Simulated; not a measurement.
# Cs_Ca in CaO (Fm-3m), charge 0, part 2 of 2

Aim: the structure, spin and electronic states of Cs_Ca in CaO (Fm-3m) with charge 0. The model is a cell of 54 host atoms with 1 Ca taken out and 1 Cs put in.

Plane-wave PAW DFT, r2SCAN; relaxation and single points of a defect supercell.

So far: The starting structure; Relaxation, r2SCAN.

## Step 2: Relaxation, r2SCAN (continued)

Level of this step: plane-wave PAW DFT, r2SCAN; relaxation of all atoms of a defect supercell; PAW set soft_1.

The steps of the relaxation:

```
step  energy less that of the first step (eV)  largest force component (eV/Å)
   1                                   0.0000                          3.1306
   2                                  -2.2059                          0.6047
   3                                  -2.4084                          0.1518
   4                                  -2.4150                          0.0953
   5                                  -2.4174                          0.0660
   6                                  -2.4193                          0.0082
   7                                  -2.4193                          0.0082
   8                                  -2.4193                          0.0041
   9                                  -2.4194                          0.0022
  10                                  -2.4194                          0.0014
```

The atoms that moved most (Å, from the sites as typed, ahead of the random displacement, the mean shift of all atoms taken out):

```
atom      dx      dy      dz  length
 O34   0.237   0.013  -0.018   0.238
 O46   0.013   0.237  -0.018   0.238
 O32  -0.013  -0.236   0.017   0.237
 O44  -0.236  -0.013   0.017   0.236
 O28   0.018   0.018  -0.224   0.225
 O50  -0.017  -0.017   0.224   0.225
Ca23   0.040   0.000   0.002   0.041
Ca11   0.000   0.040   0.002   0.040
```

The largest force component ends at 0.0014 eV/Å, within the tolerance of 0.02 eV/Å. The energy fell by 2.42 eV, counted from the randomly displaced start.

Neighbours of Cs51 at the end:

```
atom  distance (Å)
 O50         2.621
 O28         2.621
 O34         2.634
 O46         2.634
 O32         2.634
 O44         2.634
Ca39         3.414
Ca15         3.415
Ca33         3.415
Ca21         3.415
Ca45         3.416
 Ca9         3.416
Ca53         3.420
Ca49         3.422
Ca35         3.424
Ca47         3.424
```

## Step 3: Single point on the relaxed structure

The relaxed structure is kept and the sampling changed to a 2×2×2 shifted mesh. This run also reports how far each state near the gap is spread, and the spin density at the nuclei.

The sampling is now a 2×2×2 shifted mesh.

q0_M1.point/input.yaml reads:

```yaml
crystal:
  checkpoint: "../q0_M1.relax.run"
  host: checkpoint
basis:
  ecutwfc: 500
  xc_grid: 2
hamiltonian:
  xc: r2scan
  pseudopotentials: { kind: paw, paw: { folder: soft_1 } }
kpoints:
  mp_grid: { grid: [2, 2, 2], shift: [0.5, 0.5, 0.5] }
magnetization:
  spin_polarized: true
  initial_magnetization: 1
  spin_locking: { lock_magnetization: hard }
scf:
  occupations: { method: fermi_dirac, width: 0.01 }
  max_iter: 100
output:
  forces: true
  eigenvalues: true
  charged_corrections:
    epsilon: 3.85
    static_epsilon: 16.67
    defect_position: [0.666667, 0.666667, 0.333333]
  eigenstates: { localisation: true }
  populations: true
  efg: {}
checkpoint:
  read: "../q0_M1.relax.run"
  write: "../q0_M1.point.run"
  compress: false
  write_wavefunctions: false
  write_every: 100000
```

Started as:

```
$ dft run input.yaml --threads 4 --pin off --max-ram 15073MiB --backend cpu --events-out ev --progress --plain --runs-dir out
```

Numbers of over 12 decimals in the logs are rounded to 6 here.

What it wrote:

```text
[...]
crystal.checkpoint: the structure is that of <dir>, a `relax` run, at its step 10: its result, under r2scan at a charge of 0 e; 54 atoms read, 0 with a starting moment; crystal.structure_sha256 for this input is
Cs: output.efg is read without spin–orbit coupling, which moves field gradients at and beside such atoms by some per cent and up to a factor of two; PAW files take it under magnetization.noncollinear and magnetization.spin_orbit
[...]
Crystal: 54 atoms, lattice volume = 744.345 Å³
Basis set: ecut = 500 eV, 18883 PW (Γ), exchange–correlation on 150×150×150 points (8 copies of the dense FFT grid, shifted against one another)
Bands: 270, of which v1, the nominal top of the filled ones, is band 216 counted from 1 (215 counted from 0)
Symmetry: 1 space group operations
[...]
k-points: 4 of 8 (time reversal used)
[...]
Stability of the state it starts from, as read at its close in the collinear treatment: not read, because the mixer in use, unlike msr1, does not test its closes by its own steps (another_mixer); its run was given moments
Starting moments: Σ|m| = 1 μB on 54 of 54 sites; this step starts from the density that it was given
[...]
SCF iter  24: F=-68497.096065 eV  HF=-68497.096065 eV  |F-HF|=3.00e-9  |Δ(HF+E_count)|=  1.16e-10  Δρ=5.34e-7 (↑1.67e-7 ↓5.34e-7)  dr2=3.72e-9  dr2_τ=4.24e-11  dr2_m=4.05e-10  M=1.000 μB ∫|m|=1.166 μB  ethr=3.99e-12  ⟨swp⟩=3.0  Hψ=3728  notcnv=0
SCF 1 converged in 24 iterations: F = -68497.096065 eV  dr2 = 3.72e-9
[...]
this state was not tested for a lower state beside it, because the mixer in use, unlike msr1, does not test its closes by its own steps (another_mixer; see scf.mixing.algorithm and scf.lower_state_search)
SCF converged after 24 iterations
Magnetization: 1.0000 μB (216.0000 up, 215.0000 down)
Absolute magnetization: 1.1667 μB (∫|ρ↑−ρ↓|, with the PAW one-centre terms)
[...]
Per-site moments (μB) at R_I (Å): [(0.00359095, 0.912772), (0.0032897, 0.978889), (-6.430605202678607e-5, 0.986962), [... 51 left out ...]
Free energy (F): -68497.096065 eV
[...]
Internal energy: -68497.083118 eV  (E = F + TS)
E sigma→0 (E₀):  -68497.089591 eV
Entropy (-TS):   -0.012947 eV (-0.240 meV/atom)
Fermi energy:    8.048374 (↑ 9.834377, ↓ 8.048374) eV
[...]
--- Forces (eV/Å), atoms counted from 1 ---
  atom   1  Ca    -0.01293214    -0.01272652    -0.01347467
  atom   2  O      0.00646192     0.00675572     0.00346333
  [... 18 atoms left out ...]
  atom  21  Ca    -0.00543798     0.00306128    -0.00027590
  [... 6 atoms left out ...]
  atom  28  O     -0.05371691    -0.05366936    -0.02027687
  [... 3 atoms left out ...]
  atom  32  O      0.05280608    -0.00196774    -0.05272132
  [... 1 atom left out ...]
  atom  34  O      0.00016291    -0.05440474     0.05311950
  [... 4 atoms left out ...]
  atom  39  Ca    -0.00424981     0.00049901     0.01312277
  [... 4 atoms left out ...]
  atom  44  O     -0.00195788     0.05315246    -0.05238956
  [... 1 atom left out ...]
  atom  46  O     -0.05485318     0.00035058     0.05404216
  [... 3 atoms left out ...]
  atom  50  O      0.05155999     0.05244876     0.02056152
  atom  51  Cs    -0.00111588     0.00002736    -0.00107396
  [... 1 atom left out ...]
  atom  53  Ca    -0.00118137    -0.00003729     0.00067220
  [... 1 atom left out ...]
  max |Σ_I F_I| component: 5.48e-2 eV/Å
--- PAW observables at the nuclei: V_zz in 10²¹ V/m², potentials from the cell's mean, atoms counted from 1 ---
  [... 40 lines on atoms farther from the defect left out ...]
  atom  21  Ca V_zz =    +1.498338   η = 0.4725   by run symmetry: allowed
            electrostatic potential = -2216.993113 V   contact ρ = 41613.964205 e/Å³   contact ρ_s (e/Å³): all electrons -0.025326, valence -0.026548
  [... 12 lines on atoms farther from the defect left out ...]
  atom  28  O  V_zz =    +1.315192   η = 0.0251   by run symmetry: allowed
[...]
atom  32  O  V_zz =    -0.469706   η = 0.7656   by run symmetry: allowed
[...]
atom  34  O  V_zz =    -0.467450   η = 0.7873   by run symmetry: allowed
[...]
atom  39  Ca V_zz =    +1.510062   η = 0.3400   by run symmetry: allowed
[...]
atom  44  O  V_zz =    -0.465828   η = 0.7819   by run symmetry: allowed
[...]
atom  46  O  V_zz =    -0.470738   η = 0.7719   by run symmetry: allowed
[...]
atom  50  O  V_zz =    +1.309085   η = 0.0244   by run symmetry: allowed
[...]
atom  51  Cs V_zz =   +14.170364   η = 0.2794   by run symmetry: allowed
[...]
atom  53  Ca V_zz =    +1.409778   η = 0.9423   by run symmetry: allowed
[...]
--- Band table (eV; the first three rows and the last of 8) ---
[...]
[... further k-points left out ...]
--- Löwdin populations: 54 sites ---
  site symbol       q [e]    m [muB]
     0     Ca      8.3289     0.0004
     1      O      7.3655     0.0034
  [... 18 atoms left out ...]
    20     Ca      8.3354    -0.0013
  [... 6 atoms left out ...]
    27      O      7.2856     0.1779
  [... 3 atoms left out ...]
    31      O      7.3105     0.1327
  [... 1 atom left out ...]
    33      O      7.3102     0.1332
  [... 4 atoms left out ...]
    38     Ca      8.3350    -0.0014
  [... 4 atoms left out ...]
    43      O      7.3104     0.1328
  [... 1 atom left out ...]
    45      O      7.3104     0.1329
  [... 3 atoms left out ...]
    49      O      7.2858     0.1776
    50     Cs      7.9647     0.0960
  [... 1 atom left out ...]
    52     Ca      8.3346    -0.0013
  [... 1 atom left out ...]
  spilling = 0.018206 (of n_electrons = 431.000000)
```

Wall time 5.2 min (4 threads of Arm Neoverse V2, shared host); peak memory 5.4 GiB; 20 min of CPU time.

Reading the cycles: dr2 is the Hartree energy of the density residual (eV), the measure of convergence; HF is the Harris–Foulkes estimate of the energy, which meets the free energy F at convergence.

Under r2SCAN at a 2×2×2 shifted mesh the largest force component on this structure is 0.05 eV/Å.

States next to the filling edge at the first k-point, on the run's own zero (eigenstates.tsv). The participation number counts the atoms that a state is spread over, of 54; bands count from 0.

```
spin  band  energy (eV)  occupation  participation  largest share on  share
down   210        7.385        1.00           29.8               O36   0.05
down   211        7.513        1.00           29.4               O54   0.04
down   212        7.516        1.00           28.8               O26   0.04
down   213        7.992        1.00            8.8               O28   0.17
down   214        8.028        0.89            6.7               O34   0.18
down   215        8.056        0.31            8.1               O28   0.20
down   216       12.212        0.00           44.6              Cs51   0.04
down   217       12.320        0.00           45.5              Cs51   0.04
down   218       12.327        0.00           45.6              Cs51   0.04
down   219       12.751        0.00           43.8              Cs51   0.04
down   220       12.753        0.00           44.1              Cs51   0.04
  up   210        7.353        1.00           28.6               O36   0.05
  up   211        7.460        1.00            7.8               O28   0.24
  up   212        7.483        1.00           28.5               O54   0.05
  up   213        7.492        1.00           25.5               O28   0.09
  up   214        7.607        1.00            8.3               O34   0.17
  up   215        7.625        1.00            7.5               O32   0.18
  up   216       12.210        0.00           44.6              Cs51   0.04
  up   217       12.319        0.00           45.4              Cs51   0.04
  up   218       12.324        0.00           45.6              Cs51   0.04
  up   219       12.750        0.00           43.8              Cs51   0.04
  up   220       12.750        0.00           44.0              Cs51   0.04
```

Löwdin populations of the atoms near the centre, and their excess over far atoms of the same element, which can also hold differences between inequivalent host sites (the log counts sites from 0):

```
atom  distance from the centre (Å)  electrons  excess
Cs51                          0.01      7.965       -
 O28                          2.62      7.286  -0.080
 O50                          2.62      7.286  -0.080
 O34                          2.63      7.310  -0.055
 O46                          2.63      7.310  -0.055
 O32                          2.64      7.310  -0.055
 O44                          2.64      7.310  -0.055
Ca39                          3.41      8.335   0.002
```

The largest moments in the atoms' spheres: O28 0.16, O50 0.16, O34 0.12, O46 0.12, O44 0.12, O32 0.12 μB.

Isotropic hyperfine couplings from the contact spin densities (Fermi contact term with core polarisation, no dipolar part), the largest:

```
atom  isotope  distance from the centre (Å)  contact spin density (e/Å³)  A (MHz)
 O50      17O                          2.62                        0.199    -17.9
 O28      17O                          2.62                        0.199    -17.9
 O34      17O                          2.63                        0.142    -12.8
 O46      17O                          2.63                        0.142    -12.7
 O44      17O                          2.64                        0.142    -12.7
 O32      17O                          2.64                        0.142    -12.7
Cs51    133Cs                          0.01                       -0.111     -9.7
  O6      17O                          7.18                       0.0325     -2.9
Ca29     43Ca                          4.83                       0.0481     -2.1
 Ca1     43Ca                          4.84                       0.0479     -2.1
```

From the caveats of place-levels on the r2SCAN run of this state at a 2×2×2 shifted mesh, each cut to its opening words:

- charge 0 (1 μB): its alignment with the host at atomic sites is doubtful: the cell is too small to show whether the defect's potential has decayed: take a larger one
- charge 0 (1 μB): flagged: stability check not made

## Step 4: Summary of results

```yaml
charge: 0
total_moment: 1.00 μB, locked in the input
energy_gained_in_the_first_finished_relaxation_of_this_state_as_set_up: 2.42 eV, from the randomly displaced start
largest_displacement_from_the_ideal_sites: 0.24 Å
neighbours_of_cs51: O 2.62, O 2.62, O 2.63, O 2.63, O 2.63, O 2.63 Å
move_of_cs51_off_its_site: 0.00 Å
states_at_the_filling_edge: filled in part
largest_moment_in_an_atom_s_sphere: 0.16 μB on O28; 1 other comes within a tenth of that
```

**Reading.** At charge 0 the cell relaxes by 2.42 eV from its start (a figure that depends in part on that start) in its first finished relaxation; after the last one (r2SCAN) atoms stand up to 0.24 Å from the ideal sites. place-levels (r2SCAN) holds charge 0 at 1 μB, and puts (+1/0) at 0.23 eV and (0/−1) at 0.61 eV above the valence top, with a gap of 4.20 eV. The energy fell by 2.419 eV from the randomly displaced start; against the sites as typed, O34 ends farthest off, by 0.24 Å, once the mean shift is taken out. Under r2SCAN at a 2×2×2 shifted mesh, some levels at the filling edge are filled in part, under a smearing of 0.01 eV. Limits: r2SCAN makes the gap too small and tends to spread out bound carriers; spin–orbit coupling, which can matter with heavy atoms, is left out.

[Logs are printed without paths, hosts, clocks, repeated set-up lines and the standing remarks that a program may print on its own settings, such as how far it seeks lower states.]

[Hosts, paths, dates, database ids (printed as entryN), source tags and the programs' standing remarks are cut or masked in the printed files.]

[A defect's name tells the site on which it was built; relaxed atoms can leave that site.]

[For some hosts the program warned that the k-mesh of the response run may be too coarse for force constants and the static dielectric constant; such warnings are not shown here.]
